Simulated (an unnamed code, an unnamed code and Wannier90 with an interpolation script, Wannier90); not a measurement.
## From a coarse GW mesh to bands everywhere: BaTiO3 (Pm-3m)

Aim: the G0W0 bands of BaTiO3 (Pm-3m) along the symmetry lines, with the gap off the mesh.

Main program and level: unnamed code; LDA, Wannier functions and G0W0, plane waves, PAW.

**The experiments to reproduce.**

- Gap 3.2 eV: optical gap from first-derivative diffuse reflectance spectrum; UV-vis diffuse reflectance; powder (“Influence of Rapid Heat Treatment on the Photocatalytic Activity and Stability of Barium Titanates Against a Broad Range of Pollutants”, 2024, pmc:11596716).

- Gap 3.28 eV: optical gap from first-derivative diffuse reflectance spectrum; UV-vis diffuse reflectance; powder (commercial cubic reference powder, crystallite size 31.8 nm) (“Influence of Rapid Heat Treatment on the Photocatalytic Activity and Stability of Barium Titanates Against a Broad Range of Pollutants”, 2024, pmc:11596716).

### 1. Set-up

It takes space group Pm-3m (No. 221, cubic). Conventional cell: a = 4.006 Å, b = 4.006 Å, c = 4.006 Å, α = 90.00°, β = 90.00°, γ = 90.00°. Ba has 12 O at 2.83 Å nearest. Ti has 6 O at 2.00 Å nearest. Nearest to O lie 2 Ti at 2.00 Å and 4 Ba at 2.83 Å. Farther neighbours and most contacts between anions are not listed.

The cell and positions come from the Crystallography Open Database and are kept as given unless a step says otherwise. Spin-orbit coupling is left out unless a step names it. The default PAW set here is soft_2. Its files were made with PBE.

### 2. LDA bands

The cheap functional maps the bands first; the places of the edges decide which points the dearer methods must see.

This step: DFT, LDA, plane waves, PAW.

input.yaml reads:

```yaml
crystal:
  lattice:
    - [4.006, 0.0, 0.0]
    - [0.0, 4.006, 0.0]
    - [0.0, 0.0, 4.006]
  atoms:
    - { symbol: Ba, position: [0.5, 0.5, 0.5] }
    - { symbol: Ti, position: [0.0, 0.0, 0.0] }
    - { symbol: O, position: [0.5, 0.0, 0.0] }
    - { symbol: O, position: [0.0, 0.5, 0.0] }
    - { symbol: O, position: [0.0, 0.0, 0.5] }
kpoints:
  mp_grid: { grid: [4, 4, 4] }
  band_path:
    path:
      - [[0.0, 0.0, 0.0], [0.0, 0.5, 0.0], [0.5, 0.5, 0.0], [0.0, 0.0, 0.0], [0.5, 0.5, 0.5], [0.0, 0.5, 0.0]]
      - [[0.5, 0.5, 0.5], [0.5, 0.5, 0.0]]
    npoints: 10
hamiltonian:
  xc: lda
scf:
  occupations: { method: fermi_dirac, width: 0.02 }
  n_extra_bands: 34
output:
  eigenvalues: true
  fatbands: true
  write_density: true
  write_potential: true
  elf: true
  volumetric_format: npy
```

Command:

```console
$ dft run input.yaml --threads 8 --pin off --max-ram 18432MiB --backend cpu --events-out ev --progress --plain --runs-dir out
```

Numbers of over 12 decimals in the logs are rounded to 6 here.

What it wrote:

```text
scf.n_extra_bands = 34 over 20 filled bands (N_el = 40.0): the run solves 54 bands
Engine: dft, aarch64-unknown-linux-gnu
Pseudopotentials: kind: paw
Pseudopotential: Ba, paw, valence charge 10, recommended cutoff 420 eV (normal), Ba.paw
Pseudopotential: Ti, paw, valence charge 12, recommended cutoff 420 eV (normal), Ti.paw
Pseudopotential: O, paw, valence charge 6, recommended cutoff 420 eV (normal), O.paw
Functional definition: SPW92
  exchange = slater_x
  correlation = pw_c
Crystal: 5 atoms, lattice volume = 64.288 Å³
Basis set: ecut = 420 eV, 1237 PW (Γ)
Bands: 54, of which v1, the nominal top of the filled ones, is band 20 counted from 1 (19 counted from 0)
Symmetry: 48 space group operations
Space group: Pm-3m (ITA 221), of the structure as read, at distance tolerance 4.0e-5 Å
k-points: 10 of 64
Non-local potential: Ba, projectors of the file, l = 0: 3, l = 1: 2, l = 2: 2, l = 3: 2
Non-local potential: Ti, projectors of the file, l = 0: 3, l = 1: 2, l = 2: 3, l = 3: 1
Non-local potential: O, projectors of the file, l = 0: 2, l = 1: 2, l = 2: 1
PAW form: soft (Blöchl's): semilocal exchange-correlation on the pseudo side does not see the compensation charge
PAW frozen core: Ba, regenerated for the run's functional, and the local potential with it (the file was generated under x = pbe(κ = 0.804, μ = 0.219515), c = pbe(β = 0.066725))
PAW frozen core: Ti, regenerated for the run's functional, and the local potential with it (the file was generated under x = pbe(κ = 0.804, μ = 0.219515), c = pbe(β = 0.066725))
PAW frozen core: O, regenerated for the run's functional, and the local potential with it (the file was generated under x = pbe(κ = 0.804, μ = 0.219515), c = pbe(β = 0.066725))
PAW one-centre angular grid: Ba, 194 points (default); XC on 64 Gauss nodes
PAW one-centre angular grid: Ti, 590 points (default); XC on 64 Gauss nodes
PAW one-centre angular grid: O, 110 points (default); XC on 64 Gauss nodes
Initial density: superposition of atomic densities (neutral atoms: chi_scale 0, normalization atom), corrected by the library's trained network
Initial wavefunctions: pseudopotential atomic-orbital guess
Functional: x = slater, c = lda
SCF iter   1: F=—  HF=-9904.417800 eV  |F-HF|=—  |Δ(HF+E_count)|=         —  Δρ=1.80e-2  dr2=2.02e-1  ethr=1.77e-3  ⟨swp⟩=6.2  Hψ=2838  notcnv=0  defer=177
preconditioner: auto → Resta (q_TF=auto, 2.521 Å⁻¹)  ε∞=2.5  [insulator: Δε(μ)=1.464 eV  Ē_g=21.726 eV  σ=0.020 eV  W_gap=1.00  n_scr=18 (ndim 8)  ℏωp=26.2 eV  f_vac=0.000  D(μ)=0.00/eV (n_scr^D=0)  ε∞_Penn≈2.5]
SCF iter   2: F=—  HF=-9904.384675 eV  |F-HF|=—  |Δ(HF+E_count)|=   3.31e-2  Δρ=8.53e-3  dr2=5.15e-2  ethr=5.06e-4  ⟨swp⟩=2.0  Hψ=683  notcnv=0  defer=249
SCF iter   3: F=—  HF=-9904.375033 eV  |F-HF|=—  |Δ(HF+E_count)|=   9.64e-3  Δρ=1.05e-3  dr2=7.21e-4  ethr=1.29e-4  ⟨swp⟩=2.0  Hψ=406  notcnv=0  defer=272
SCF iter   4: F=—  HF=-9904.374896 eV  |F-HF|=—  |Δ(HF+E_count)|=   1.37e-4  Δρ=1.52e-4  dr2=9.45e-6  ethr=1.80e-6  ⟨swp⟩=2.3  Hψ=441  notcnv=0  defer=274
SCF iter   5: F=—  HF=-9904.374895 eV  |F-HF|=—  |Δ(HF+E_count)|=   7.29e-7  Δρ=2.28e-5  dr2=2.29e-7  ethr=2.36e-8  ⟨swp⟩=2.0  Hψ=413  notcnv=0  defer=274
SCF iter   6: F=-9904.374895 eV  HF=-9904.374895 eV  |F-HF|=1.39e-9  |Δ(HF+E_count)|=   1.76e-8  Δρ=2.81e-6  dr2=5.02e-9  ethr=2.50e-10  ⟨swp⟩=13.0  Hψ=3431  notcnv=0
SCF 1 converged in 6 iterations: F = -9904.374895 eV  dr2 = 5.02e-9
[...]
NSCF: frozen V_eff on 62 k-points
SCF converged after 6 iterations
Free energy (F): -9904.374895 eV
Harris-Foulkes:  -9904.374895 eV  (|F-HF|=1.39e-9)
Internal energy: -9904.374895 eV  (E = F + TS)
E sigma→0 (E₀):  -9904.374895 eV
Fermi energy:    10.743939 eV
--- Per-component energies (eV) ---
  E_band       = -151.811630
  E_kinetic    = 964.011100
  E_local      = -2100.620003  (includes V_loc(G=0)·N_el)
  E_nonlocal   = 215.793213
  E_hartree    = 812.996213
  E_xc         = -484.652716
  E_vxc        = -541.851895  (∫ρ·V_xc dr)
  E_paw        = -6494.403151  (= ΣΔE_a)
  E_vpaw       = -315.146309  (= ΣTr[D̂ρ^β])
  E_aug_tail   = 0.007422  (compensation charges beyond the density's cutoff)
  E_ewald      = -2818.406203
  E_core_change = 0.899230  (= ΣΔE_core)
  E_smearing   = -0.000000  (= −TS)
  E_closure    = -0.000000  (closes the sum)
  Σ components = -9904.374895   (vs F -9904.374895, Δ=0.00e0)
--- Band table (eV; the first three rows and the last of 10) ---
  k-point 0: bands = [... 16 lower, 8.7652, 9.7838, 9.7838, 9.7838, 11.5905, 11.5905, 11.5905, 13.8567, ... 30 higher]
  k-point 1: bands = [... 16 lower, 8.3403, 8.6779, 9.4496, 9.4496, 11.6545, 12.5689, 12.5689, 13.8600, ... 30 higher]
  k-point 2: bands = [... 16 lower, 8.0499, 8.0499, 9.2094, 9.2094, 11.7211, 13.3598, 13.3598, 13.8625, ... 30 higher]
  k-point 9: bands = [... 16 lower, 7.5356, 9.8885, 9.8885, 9.8885, 14.0448, 14.0448, 14.0448, 16.6560, ... 30 higher]
```

Run time: 1.5 s. Hardware: 8 threads of Arm Neoverse V2, shared host; peak memory 0.47 GiB; 10 s of CPU time.

The column dr2 measures how far the density is from self-consistency, as an energy; F and HF (Harris–Foulkes) agree once it is small.

Numbers from this step:

* filled bands: 20
* gap: 1.702 eV
* valence top at: R
* conduction bottom at: Γ
* least direct gap: 1.807 eV

The gap is indirect, with the least direct gap 0.10 eV higher.

Electronic bands along the path, in eV, zero at the top of the highest nominally filled band:

```tsv
point	band 17	band 18	band 19	band 20	band 21	band 22	band 23	band 24
Γ	-1.12	-0.10	-0.10	-0.10	1.70	1.70	1.70	3.97
halfway	-1.55	-1.21	-0.44	-0.44	1.77	2.68	2.68	3.97
X	-1.84	-1.84	-0.68	-0.68	1.83	3.47	3.47	3.97
halfway	-1.36	-1.28	-1.08	-0.48	2.73	3.48	3.60	4.63
M	-1.71	-0.83	-0.83	-0.05	3.49	3.49	3.90	4.82
halfway	-1.48	-1.01	-0.93	-0.45	2.63	2.78	3.02	4.53
Γ	-1.12	-0.10	-0.10	-0.10	1.70	1.70	1.70	3.97
halfway	-2.33	-0.69	-0.69	-0.59	3.13	3.15	3.15	5.94
R	-2.35	0.00	0.00	0.00	4.16	4.16	4.16	6.77
halfway	-2.15	-0.89	-0.58	-0.49	3.25	3.68	3.71	5.90
X	-1.84	-1.84	-0.68	-0.68	1.83	3.47	3.47	3.97
jump to R	-2.35	0.00	0.00	0.00	4.16	4.16	4.16	6.77
halfway	-2.45	-0.51	-0.51	-0.02	3.80	3.80	4.03	6.23
M	-1.71	-0.83	-0.83	-0.05	3.49	3.49	3.90	4.82
```

Electrostatic potential energy in the ac plane at fractional y = 0.000, with atoms of Ti and O within 0.2 Å of it. With pseudopotentials it is smooth inside the atoms' cores, unlike the true potential.

Values in eV, 14 rows by 14 columns, each cell a mean:
```
-30 -28 -19  -3   6 -12 -31 -35 -25  -5   6  -7 -24 -29
-26 -23 -11   3  10   4 -14 -19  -8   7   9  -1 -17 -24
-10  -6   3   9  13  14  12  11  13  14  12   8  -1  -7
  5   7  10  12  14  15  15  15  15  15  14  12   9   6
-11  -2  11  14  15  15  15  15  15  15  15  14   7  -5
-32 -22   3  14  15  15  14  14  14  15  15  13  -8 -25
-38 -32  -6  13  15  14  14  14  14  15  15  11 -19 -35
-36 -28  -2  13  15  15  14  14  14  15  15  12 -14 -31
-17  -8  10  14  15  15  15  14  15  15  15  14   4 -12
  4   7  11  13  15  15  15  15  15  15  14  13  10   6
 -6  -2   6  10  13  14  13  13  14  14  12   9   3  -3
-21 -17  -5   6  11  10  -2  -6   3  11  10   3 -11 -19
-29 -27 -17  -2   7  -8 -28 -32 -22  -2   7  -6 -23 -28
-31 -29 -21  -6   4 -17 -36 -38 -32 -11   5 -10 -26 -30
```
Columns run along a (4.0 Å; values clipped at the 3rd and 97th percentile), rows up along c (4.0 Å). Atoms in or near the plane, at fractional coordinates: Ti at (0.00, 0.00), O at (0.50, 0.00), O at (0.00, 0.50).

Valence density in the ac plane at fractional y = 0.000, with atoms of Ti and O within 0.2 Å of it. It is the smooth field of the valence electrons, not physical close to the nuclei.

Ten even steps from '_' (0.0 e/Å³) to '@' (9.7 e/Å³), each cell a mean:
```
%%**::____::++**==..____==##
++--..____..::::..______..==
..__________________________
____________________________
::..______________________..
==--..__________________..==
##++..__________________::**
**==..__________________::++
::..____________________..::
____________________________
____________________________
--::________......______..::
%%**::____..==++--..____--**
@@%%--____::**##==::__..++%%
```
Columns run along a (4.0 Å), rows up along c (4.0 Å). Atoms in or near the plane, at fractional coordinates: Ti at (0.00, 0.00), O at (0.50, 0.00), O at (0.00, 0.50).

### 3. Overlaps and projections on 8×8×8

This step: overlaps and projections of LDA states for Wannier90, plane waves, PAW.

input.yaml, the sections that differ from step 2:

```yaml
kpoints:
  mp_grid: { grid: [4, 4, 4] }
scf:
  occupations: { method: fixed }
  n_extra_bands: 34
output:
  wannier:
    kmesh: [8, 8, 8]
    projections: [{ species: O, l: p, shell: 2 }, { species: Ti, l: d, shell: 3 }]
    minimise: false
    seedname: w
    disentanglement: { window: [5.24, 18.59], frozen_window: [5.24, 13.79] }
# crystal, hamiltonian: as in step 2
```

What it wrote:

```text
[...]
Crystal: 5 atoms, lattice volume = 64.288 Å³
Basis set: ecut = 420 eV, 1237 PW (Γ)
Bands: 54, of which v1, the nominal top of the filled ones, is band 20 counted from 1 (19 counted from 0)
Symmetry: 48 space group operations
[...]
k-points: 10 of 64
[...]
--- Band table (eV; the first three rows and the last of 10) ---
  k-point 0: bands = [... 16 lower, 8.7651, 9.7838, 9.7838, 9.7838, 11.5904, 11.5904, 11.5904, 13.8566, ... 30 higher]
  k-point 1: bands = [... 16 lower, 8.3403, 8.6779, 9.4496, 9.4496, 11.6544, 12.5688, 12.5688, 13.8599, ... 30 higher]
  k-point 2: bands = [... 16 lower, 8.0498, 8.0498, 9.2093, 9.2093, 11.7210, 13.3597, 13.3597, 13.8624, ... 30 higher]
  k-point 9: bands = [... 16 lower, 7.5355, 9.8885, 9.8885, 9.8885, 14.0447, 14.0447, 14.0447, 16.6561, ... 30 higher]
[key lines of the parts left out:]
SCF converged after 7 iterations
Free energy (F): -9904.374895 eV
Fermi energy:    9.888464 eV
```

The job ended after 3.8 s (8 threads; peak memory 0.94 GiB).

(Part 1 of 3 ends here.)

[Paths, hosts, dates, memory and timing lines, banners, echoed tables and standing remarks are left out of the program output.]

[Logs are printed without paths, hosts, clocks, repeated set-up lines and the standing remarks that a program may print on its own settings, such as how far it seeks lower states.]

[Runs of the session that timed out or met a known fault of the program may be left out.]

[Hosts, paths, dates, database ids (printed as entryN), source tags and the programs' standing remarks are cut or masked in the printed files.]
